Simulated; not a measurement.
# MnSb: how far a computed U hangs on its recipe

Linear response gives U from how a shell's filling answers a small shift of its potential. The runs below do this for MnSb.

Calculated with an electronic-structure code; functionals named at each step; plane waves, collinear spin, no spin–orbit coupling.

Most raw output is cut from this account.

The database entry behind the starting cell differs from later determinations by our own check (a about 0.5 % long), so it need not match the best structure at ambient conditions.

In doubt: warnings of the run leave room for a lower electronic state (in some of the runs), so energies may not be the lowest and differences between runs may mislead.

### 1. The starting structure

The structure is hexagonal, space group P6_3/mmc (No. 194). Conventional cell: a = 4.150 Å, b = 4.150 Å, c = 5.780 Å, α = 90.00°, β = 90.00°, γ = 120.00°. Nearest to Mn lie 6 Sb at 2.80 Å and 2 Mn at 2.89 Å. Nearest to Sb lie 6 Mn at 2.80 Å. Farther neighbours are not listed.

### 2. The reference order

The response depends on the magnetic state, so a state is chosen first.

3 starts were run under PBE; the lowest per atom is taken, and its run is shown. Energies are taken at zero occupation width.

Contents of input.yaml:

```yaml
crystal:
  lattice:
    - [4.15, 0.0, 0.0]
    - [-2.075, 3.594005426, 0.0]
    - [0.0, 0.0, 5.78]
  atoms:
    - { symbol: Mn, position: [0.0, 0.0, 0.0], spin: 3.5 }
    - { symbol: Mn, position: [0.0, 0.0, 0.5], spin: 3.5 }
    - { symbol: Sb, position: [0.333333333, 0.666666667, 0.25] }
    - { symbol: Sb, position: [0.666666667, 0.333333333, 0.75] }
magnetization:
  spin_polarized: true
kpoints:
  mp_grid: { grid: [11, 11, 7] }
hamiltonian:
  xc: pbe
scf:
  occupations: { method: fermi_dirac, width: 0.09 }
output:
  eigenvalues: true
```

The run is started by

```sh
$ dft run input.yaml --threads 4 --pin off --max-ram 8192MiB --backend cpu --events-out ev --progress --plain --runs-dir out
```

Elapsed: 9 s, on 4 threads of Arm Neoverse V2, shared host; peak memory 0.63 GiB.

```tsv
start	atoms	final state	energy (meV an atom)
parallel ++	4	ferromagnetic	0.0
compensated +−	4	antiferromagnetic	56.0
compensated q=(0,1/2,1/2) +−+−	8	antiferromagnetic	56.4
```

Spin moment in the sphere by atom:

```tsv
atom	spin moment in the sphere (μB)
Mn1	3.43
Mn2	3.43
Sb3	-0.12
Sb4	-0.12
```

Spin density of the compensated +− start:

Spin density in the ac plane at fractional y = 0.000, with atoms of Mn within 0.2 Å of it.

Values in e/Å³, 19 rows by 14 columns, each cell a mean:
```
 4.1  2.3  0.5  0.2  0.0  0.0  0.0  0.0  0.0  0.0  0.1  0.2  1.0  2.9
 1.4  0.8  0.3  0.1  0.0  0.0  0.0  0.0  0.0  0.0  0.0  0.1  0.4  1.0
 0.2  0.2  0.1  0.0  0.0  0.0  0.0  0.0  0.0  0.0  0.0  0.0  0.1  0.2
 0.1  0.1  0.0  0.0  0.0  0.0  0.0  0.0  0.0  0.0  0.0  0.0  0.0  0.1
 0.0  0.0  0.0  0.0  0.0  0.0  0.0  0.0  0.0  0.0  0.0  0.0  0.0  0.0
-0.1 -0.1  0.0  0.0  0.0  0.0  0.0  0.0  0.0  0.0  0.0  0.0  0.0 -0.1
-0.3 -0.2 -0.1  0.0  0.0  0.0  0.0  0.0  0.0  0.0  0.0 -0.1 -0.2 -0.3
-1.6 -1.0 -0.3 -0.1  0.0  0.0  0.0  0.0  0.0  0.0  0.0 -0.1 -0.5 -1.2
-4.7 -2.7 -0.6 -0.2  0.0  0.0  0.0  0.0  0.0  0.0 -0.1 -0.2 -1.2 -3.4
-5.5 -3.1 -0.7 -0.2  0.0  0.0  0.0  0.0  0.0  0.0 -0.1 -0.3 -1.4 -3.9
-2.5 -1.5 -0.4 -0.1  0.0  0.0  0.0  0.0  0.0  0.0 -0.1 -0.2 -0.7 -1.8
-0.6 -0.4 -0.1 -0.1  0.0  0.0  0.0  0.0  0.0  0.0  0.0 -0.1 -0.2 -0.5
-0.1 -0.1 -0.1  0.0  0.0  0.0  0.0  0.0  0.0  0.0  0.0  0.0 -0.1 -0.1
 0.0  0.0  0.0  0.0  0.0  0.0  0.0  0.0  0.0  0.0  0.0  0.0  0.0  0.0
 0.0  0.0  0.0  0.0  0.0  0.0  0.0  0.0  0.0  0.0  0.0  0.0  0.0  0.0
 0.2  0.1  0.1  0.0  0.0  0.0  0.0  0.0  0.0  0.0  0.0  0.0  0.1  0.1
 0.7  0.4  0.2  0.1  0.0  0.0  0.0  0.0  0.0  0.0  0.0  0.1  0.3  0.5
 3.1  1.8  0.5  0.1  0.0  0.0  0.0  0.0  0.0  0.0  0.1  0.2  0.8  2.2
 5.8  3.3  0.7  0.2  0.0  0.0  0.0  0.0  0.0  0.0  0.1  0.3  1.4  4.1
```
Columns run along a (4.2 Å), rows up along c (5.8 Å). Atoms in or near the plane, at fractional coordinates: Mn at (0.00, 0.00), Mn at (0.00, 0.50).

### 3. PBE

A run without U, to see what the plain functional makes of this start.

input.yaml, the sections that differ from step 2:

```yaml
crystal:
  lattice:
    - [4.15, 0.0, 0.0]
    - [-2.075, 3.594005426, 0.0]
    - [0.0, 0.0, 5.78]
  atoms:
    - { symbol: Mn, position: [0.0, 0.0, 0.0], spin: 3.8 }
    - { symbol: Mn, position: [0.0, 0.0, 0.5], spin: 3.8 }
    - { symbol: Sb, position: [0.333333333, 0.666666667, 0.25] }
    - { symbol: Sb, position: [0.666666667, 0.333333333, 0.75] }
scf:
  occupations: { method: fermi_dirac, width: 0.1 }
# magnetization, kpoints, hamiltonian, output: as in step 2
```

It took 8.8 s on 4 threads; peak memory 0.63 GiB; 34 s of CPU time.

Read from the output:

| Quantity | Value |
| --- | --- |
| magnetization | 6.702 μB |
| final state | ferromagnetic |
| largest moment | 3.431 μB |

### 4. PBE, one cell

The cheapest recipe shifts the site in the one cell.

Changes to input.yaml since step 3:

```diff
@@ -13,5 +13,8 @@
 kpoints:
-  mp_grid: { grid: [11, 11, 7] }
+  mp_grid: { grid: [8, 8, 5] }
 hamiltonian:
   xc: pbe
+  hubbard:
+    sites: [{ species: Mn, l: d, u_eff: linear-response }]
+    projectors: ortho-atomic
 scf:
```

Elapsed: 15 s, on 4 threads; peak memory 0.66 GiB; 56 s of CPU time.

Site by site:

```tsv
site	electrons	χ₀ (1/eV)	χ (1/eV)	U (eV)
Mn1 and 1 alike	5.776	-0.6662	-0.1935	3.56
```

For Mn1 the on-site elements alone give 1/χ₀ − 1/χ = 3.67 eV, the inverses of the full matrices 3.45 eV, and the program reports 3.56 eV, after an interpolation towards a dense mesh that it makes on unshifted meshes and on single cells of several shells. The state, moments and gap printed next belong to the closing SCF at this U.

Numbers from this step:

* magnetization: 8.05 μB
* final state: ferromagnetic
* largest moment: 4.147 μB

U on Mn is 3.56 eV. All images of the site are shifted together here, so the value is not converged.

### 5. PBE, q-mesh 2×2×1

A mesh of wavevectors stands for a supercell in which the shifted site is farther from its images.

Changes to input.yaml since step 4:

```diff
@@ -19,2 +19,3 @@
     projectors: ortho-atomic
+    lr: { qmesh: [2, 2, 1] }
 scf:
```

Elapsed: 68 s, on 4 threads; peak memory 1.4 GiB.

The response of each shell:

```tsv
site	electrons	χ₀ (1/eV)	χ (1/eV)	U (eV)
Mn1 and 1 alike	5.776	-0.8490	-0.1952	3.94
```

For Mn1 the on-site elements alone give 1/χ₀ − 1/χ = 3.95 eV, the inverses of the full matrices 3.90 eV, and the program reports 3.94 eV, after an interpolation towards a dense mesh that it makes on unshifted meshes and on single cells of several shells. The state, moments and gap printed next belong to the closing SCF at this U.

Numbers from this step:

```yaml
magnetization: 8.101 μB
final_state: ferromagnetic
largest_moment: 4.183 μB
```

U on Mn is 3.94 eV here against 3.56 eV (+10 %) in the run that differs in the way the response is sampled alone (PBE, one cell), at 4.7 times its CPU time.

### 6. PBE, one cell

This input is changed on purpose, to see how the response run answers a poor choice.

Changes to input.yaml since step 5:

```diff
@@ -13,3 +13,3 @@
 kpoints:
-  mp_grid: { grid: [8, 8, 5] }
+  mp_grid: { grid: [11, 11, 7] }
 hamiltonian:
@@ -19,5 +19,6 @@
     projectors: ortho-atomic
-    lr: { qmesh: [2, 2, 1] }
+    lr: { d_alpha: 2.0 }
 scf:
   occupations: { method: fermi_dirac, width: 0.1 }
+  max_iter: 100
 output:
```

It took 46 s on 4 threads; peak memory 0.94 GiB.

The run stopped without converging, so none of its numbers is a property of the system.

The program's message: “Error: linear-response U: the SCF of the response to a perturbation of +hamiltonian.hubbard.lr.d_alpha on site 0 (counted from 0, in the cell solved) was refused because its site moments do not match …”

The fault put into the input: a perturbation far outside the linear range.

### 7. PBE, shifted q-mesh 2×2×1

A mesh of wavevectors stands for a supercell in which the shifted site is farther from its images; shifted off q = 0, it leaves out the wavevector at which all images move together.

Changes to input.yaml since step 6:

```diff
@@ -13,3 +13,3 @@
 kpoints:
-  mp_grid: { grid: [11, 11, 7] }
+  mp_grid: { grid: [8, 8, 6] }
 hamiltonian:
@@ -19,6 +19,5 @@
     projectors: ortho-atomic
-    lr: { d_alpha: 2.0 }
+    lr: { qmesh: [2, 2, 1], qmesh_shift: [0.5, 0.5, 0.5] }
 scf:
   occupations: { method: fermi_dirac, width: 0.1 }
-  max_iter: 100
 output:
```

It took 3.1 min on 4 threads; peak memory 2.6 GiB; 12 min of CPU time.

Site by site:

```tsv
site	electrons	χ₀ (1/eV)	χ (1/eV)	U (eV)
Mn1 and 1 alike	5.780	-0.9416	-0.1979	3.99
```

For Mn1 the on-site elements alone give 1/χ₀ − 1/χ = 3.99 eV, the inverses of the full matrices 3.99 eV, and the program reports 3.99 eV. The state, moments and gap printed next belong to the closing SCF at this U.

Read from the output:

```
magnetization  : 8.097 μB
final state    : ferromagnetic
largest moment : 4.187 μB
```

U on Mn is 3.99 eV here against 3.94 eV (+1 %) in the run that differs in the way the response is sampled and in its k-mesh (PBE, q-mesh 2×2×1), at 2.7 times its CPU time. Only one of the two values carries the program's interpolation, which is part of the difference.

### 8. PBE, one cell, self-consistent

The one-shot value comes from a state without U, which may be far from the corrected one. Cycling feeds each U back until it stands.

input.yaml, the sections that differ from step 7:

```yaml
kpoints:
  mp_grid: { grid: [8, 8, 5] }
hamiltonian:
  xc: pbe
  hubbard:
    sites: [{ species: Mn, l: d, u_eff: self-consistent }]
    projectors: ortho-atomic
    lr: { max_cycles: 12 }
# crystal, magnetization, scf, output: as in step 7
```

Elapsed: 60 s, on 4 threads; peak memory 0.66 GiB.

U by cycle:

```tsv
cycle	U put in (eV)	largest change (eV)
1	0	3.6
2	3.56	0.15
3	3.72	0.013
4	3.73	0.0013
```

Bare and screened response, and U:

```tsv
site	electrons	χ₀ (1/eV)	χ (1/eV)	U (eV)
Mn1 and 1 alike	5.503	-0.2573	-0.1307	3.73
```

For Mn1 the on-site elements alone give 1/χ₀ − 1/χ = 3.77 eV, the inverses of the full matrices 3.70 eV, and the program reports 3.73 eV, after an interpolation towards a dense mesh that it makes on unshifted meshes and on single cells of several shells. The state, moments and gap printed next belong to the closing SCF at this U.

This step gave:

```
magnetization  : 8.075 μB
final state    : ferromagnetic
largest moment : 4.164 μB
```

U on Mn is 3.73 eV here against 3.56 eV (+5 %) in the run that differs in self-consistency alone (PBE, one cell), at 4.1 times its CPU time. Both come from one cell, whose images are shifted too.

### 9. PBE, q-mesh 2×2×1, atomic projectors

The orbitals on which electrons are counted define U, so another set of projectors gives another number.

Changes to input.yaml since step 8:

```diff
@@ -17,5 +17,5 @@
   hubbard:
-    sites: [{ species: Mn, l: d, u_eff: self-consistent }]
-    projectors: ortho-atomic
-    lr: { max_cycles: 12 }
+    sites: [{ species: Mn, l: d, u_eff: linear-response }]
+    projectors: atomic
+    lr: { qmesh: [2, 2, 1] }
 scf:
```

Run time: 70 s. Hardware: 4 threads; peak memory 1.4 GiB.

The response of each shell:

```tsv
site	electrons	χ₀ (1/eV)	χ (1/eV)	U (eV)
Mn1 and 1 alike	6.132	-0.8573	-0.2443	2.91
```

For Mn1 the on-site elements alone give 1/χ₀ − 1/χ = 2.93 eV, the inverses of the full matrices 2.88 eV, and the program reports 2.91 eV, after an interpolation towards a dense mesh that it makes on unshifted meshes and on single cells of several shells. The state, moments and gap printed next belong to the closing SCF at this U.

Numbers from this step:

| Quantity | Value |
| --- | --- |
| magnetization | 7.878 μB |
| final state | ferromagnetic |
| largest moment | 4.016 μB |

U on Mn is 2.91 eV here against 3.94 eV (-26 %) in the run that differs in the projectors alone (PBE, q-mesh 2×2×1), at 1.0 times its CPU time.

### 10. PBE, q-mesh 2×2×1, high accuracy preset, SCF threshold 1e-05 eV

A mesh of wavevectors stands for a supercell in which the shifted site is farther from its images. Changed on purpose: high accuracy preset, SCF threshold 1e-05 eV.

Changes to input.yaml since step 9:

```diff
@@ -18,3 +18,3 @@
     sites: [{ species: Mn, l: d, u_eff: linear-response }]
-    projectors: atomic
+    projectors: ortho-atomic
     lr: { qmesh: [2, 2, 1] }
@@ -22,3 +22,5 @@
   occupations: { method: fermi_dirac, width: 0.1 }
+  convergence: { dr2_threshold: 1.0e-05 }
 output:
   eigenvalues: true
+accuracy: high
```

It took 72 s on 4 threads; peak memory 1.4 GiB; 4.7 min of CPU time.

The run finished with changed settings (acc = "high" and dr2 = 1e-05); it serves as a test.

It printed U = 3.94 eV for Mn.

### 11. PBE, q-mesh 3×3×2

input.yaml, the sections that differ from step 10:

```yaml
kpoints:
  mp_grid: { grid: [9, 9, 6] }
hamiltonian:
  xc: pbe
  hubbard:
    sites: [{ species: Mn, l: d, u_eff: linear-response }]
    projectors: ortho-atomic
    lr: { qmesh: [3, 3, 2] }
scf:
  occupations: { method: fermi_dirac, width: 0.1 }
# crystal, magnetization, output: as in step 10
# accuracy: removed
```

The job ended after 6.5 min (4 threads; peak memory 3.1 GiB).

Site by site:

```tsv
site	electrons	χ₀ (1/eV)	χ (1/eV)	U (eV)
Mn1 and 1 alike	5.781	-0.9195	-0.1965	4.01
```

For Mn1 the on-site elements alone give 1/χ₀ − 1/χ = 4.00 eV, the inverses of the full matrices 4.00 eV, and the program reports 4.01 eV, after an interpolation towards a dense mesh that it makes on unshifted meshes and on single cells of several shells. The state, moments and gap printed next belong to the closing SCF at this U.

Numbers from this step:

```yaml
magnetization: 8.106 μB
final_state: ferromagnetic
largest_moment: 4.19 μB
```

U on Mn is 4.01 eV here against 3.99 eV (+0.4 %) in the run that differs in the way the response is sampled and in its k-mesh (PBE, shifted q-mesh 2×2×1), at 2.1 times its CPU time. Only one of the two values carries the program's interpolation, which is part of the difference.

### 12. PBE, supercell ×2

An explicit supercell repeats the cell in place of a mesh of wavevectors.

Changes to input.yaml since step 11:

```diff
@@ -13,3 +13,3 @@
 kpoints:
-  mp_grid: { grid: [9, 9, 6] }
+  mp_grid: { grid: [8, 8, 6] }
 hamiltonian:
@@ -19,3 +19,3 @@
     projectors: ortho-atomic
-    lr: { qmesh: [3, 3, 2] }
+    lr_supercell: 2
 scf:
```

The job ended after 13 min (4 threads; peak memory 7.1 GiB; 49 min of CPU time).

The result:

```tsv
site	electrons	U (eV)
Mn1 and 1 alike	5.780	3.96
```

Read from the output:

| Quantity | Value |
| --- | --- |
| magnetization | 8.094 μB |
| final state | ferromagnetic |
| largest moment | 4.184 μB |

U on Mn is 3.96 eV here against 3.99 eV (-0.6 %) in the run that differs in the way the response is sampled alone (PBE, shifted q-mesh 2×2×1), at 4.1 times its CPU time. Only one of the two values carries the program's interpolation, which is part of the difference.

### 13. PBE, q-mesh 2×2×1, self-consistent

input.yaml, the sections that differ from step 12:

```yaml
kpoints:
  mp_grid: { grid: [8, 8, 5] }
hamiltonian:
  xc: pbe
  hubbard:
    sites: [{ species: Mn, l: d, u_eff: self-consistent }]
    projectors: ortho-atomic
    lr: { qmesh: [2, 2, 1], max_cycles: 10 }
# crystal, magnetization, scf, output: as in step 12
```

Wall time 3.1 min (4 threads); peak memory 1.4 GiB.

U by cycle:

```tsv
cycle	U put in (eV)	largest change (eV)
1	0	3.9
2	3.94	0.12
3	4.05	0.0011
```

Bare and screened response, and U:

```tsv
site	electrons	χ₀ (1/eV)	χ (1/eV)	U (eV)
Mn1 and 1 alike	5.486	-0.2667	-0.1281	4.05
```

For Mn1 the on-site elements alone give 1/χ₀ − 1/χ = 4.06 eV, the inverses of the full matrices 4.03 eV, and the program reports 4.05 eV, after an interpolation towards a dense mesh that it makes on unshifted meshes and on single cells of several shells. The state, moments and gap printed next belong to the closing SCF at this U.

Numbers from this step:

| Property | Result |
| --- | --- |
| magnetization | 8.113 μB |
| final state | ferromagnetic |
| largest moment | 4.193 μB |

U on Mn is 4.05 eV here against 3.73 eV (+9 %) in the run that differs in the way the response is sampled alone (PBE, one cell, self-consistent), at 3.2 times its CPU time.

### 14. All values together

```tsv
run	k-mesh	state of the response	U(Mn) (eV)	largest moment at that U (μB)	CPU time
PBE	11×11×7	-	0	3.43	34 s
PBE, one cell	8×8×5	chosen order	3.56	4.15	56 s
PBE, q-mesh 2×2×1	8×8×5	chosen order	3.94	4.18	4.4 min
PBE, shifted q-mesh 2×2×1	8×8×6	chosen order	3.99	4.19	12 min
PBE, one cell, self-consistent	8×8×5	chosen order	3.73	4.16	3.8 min
PBE, q-mesh 2×2×1, atomic projectors	8×8×5	chosen order	2.91	4.02	4.5 min
PBE, q-mesh 3×3×2	9×9×6	chosen order	4.01	4.19	25 min
PBE, supercell ×2	8×8×6	chosen order	3.96	4.18	49 min
PBE, q-mesh 2×2×1, self-consistent	8×8×5	chosen order	4.05	4.19	12 min
```

### 15. Summary of results

```
U(Mn), one-shot value on the finest mesh : 4.01 eV
U(Mn), self-consistent (q-mesh 2×2×1)    : 4.05 eV
range of U(Mn) over these recipes        : 2.91 to 4.05 eV
```

What this shows: Linear response puts U for Mn in MnSb at 4.0 eV (PBE, q-mesh 3×3×2), and the recipes tried spread from 2.9 to 4.1 eV. The cheapest one-shot value (PBE, one cell) is 3.56 eV and that on the finest mesh (PBE, q-mesh 3×3×2) 4.01 eV, -11 % apart, at 27 times the CPU time. Iterating U to self-consistency took 3 cycles and ends at 4.05 eV, against 3.94 eV in one shot on the same sampling. The magnetic states on which the responses were measured: chosen order; 3 starts finished among the 3 run to choose the order.

[Logs and program files are shortened in this print: banners, set-up blocks, solver, clock and traceback lines can be left out without a mark of their own.]

[Logs are printed without paths, hosts, clocks, repeated set-up lines and the standing remarks that a program may print on its own settings, such as how far it seeks lower states.]

[Hosts, paths, dates, database ids (printed as entryN), source tags and the programs' standing remarks are cut or masked in the printed files.]

[Where a cell is said to come from a database of computed structures, the database is the Materials Project.]
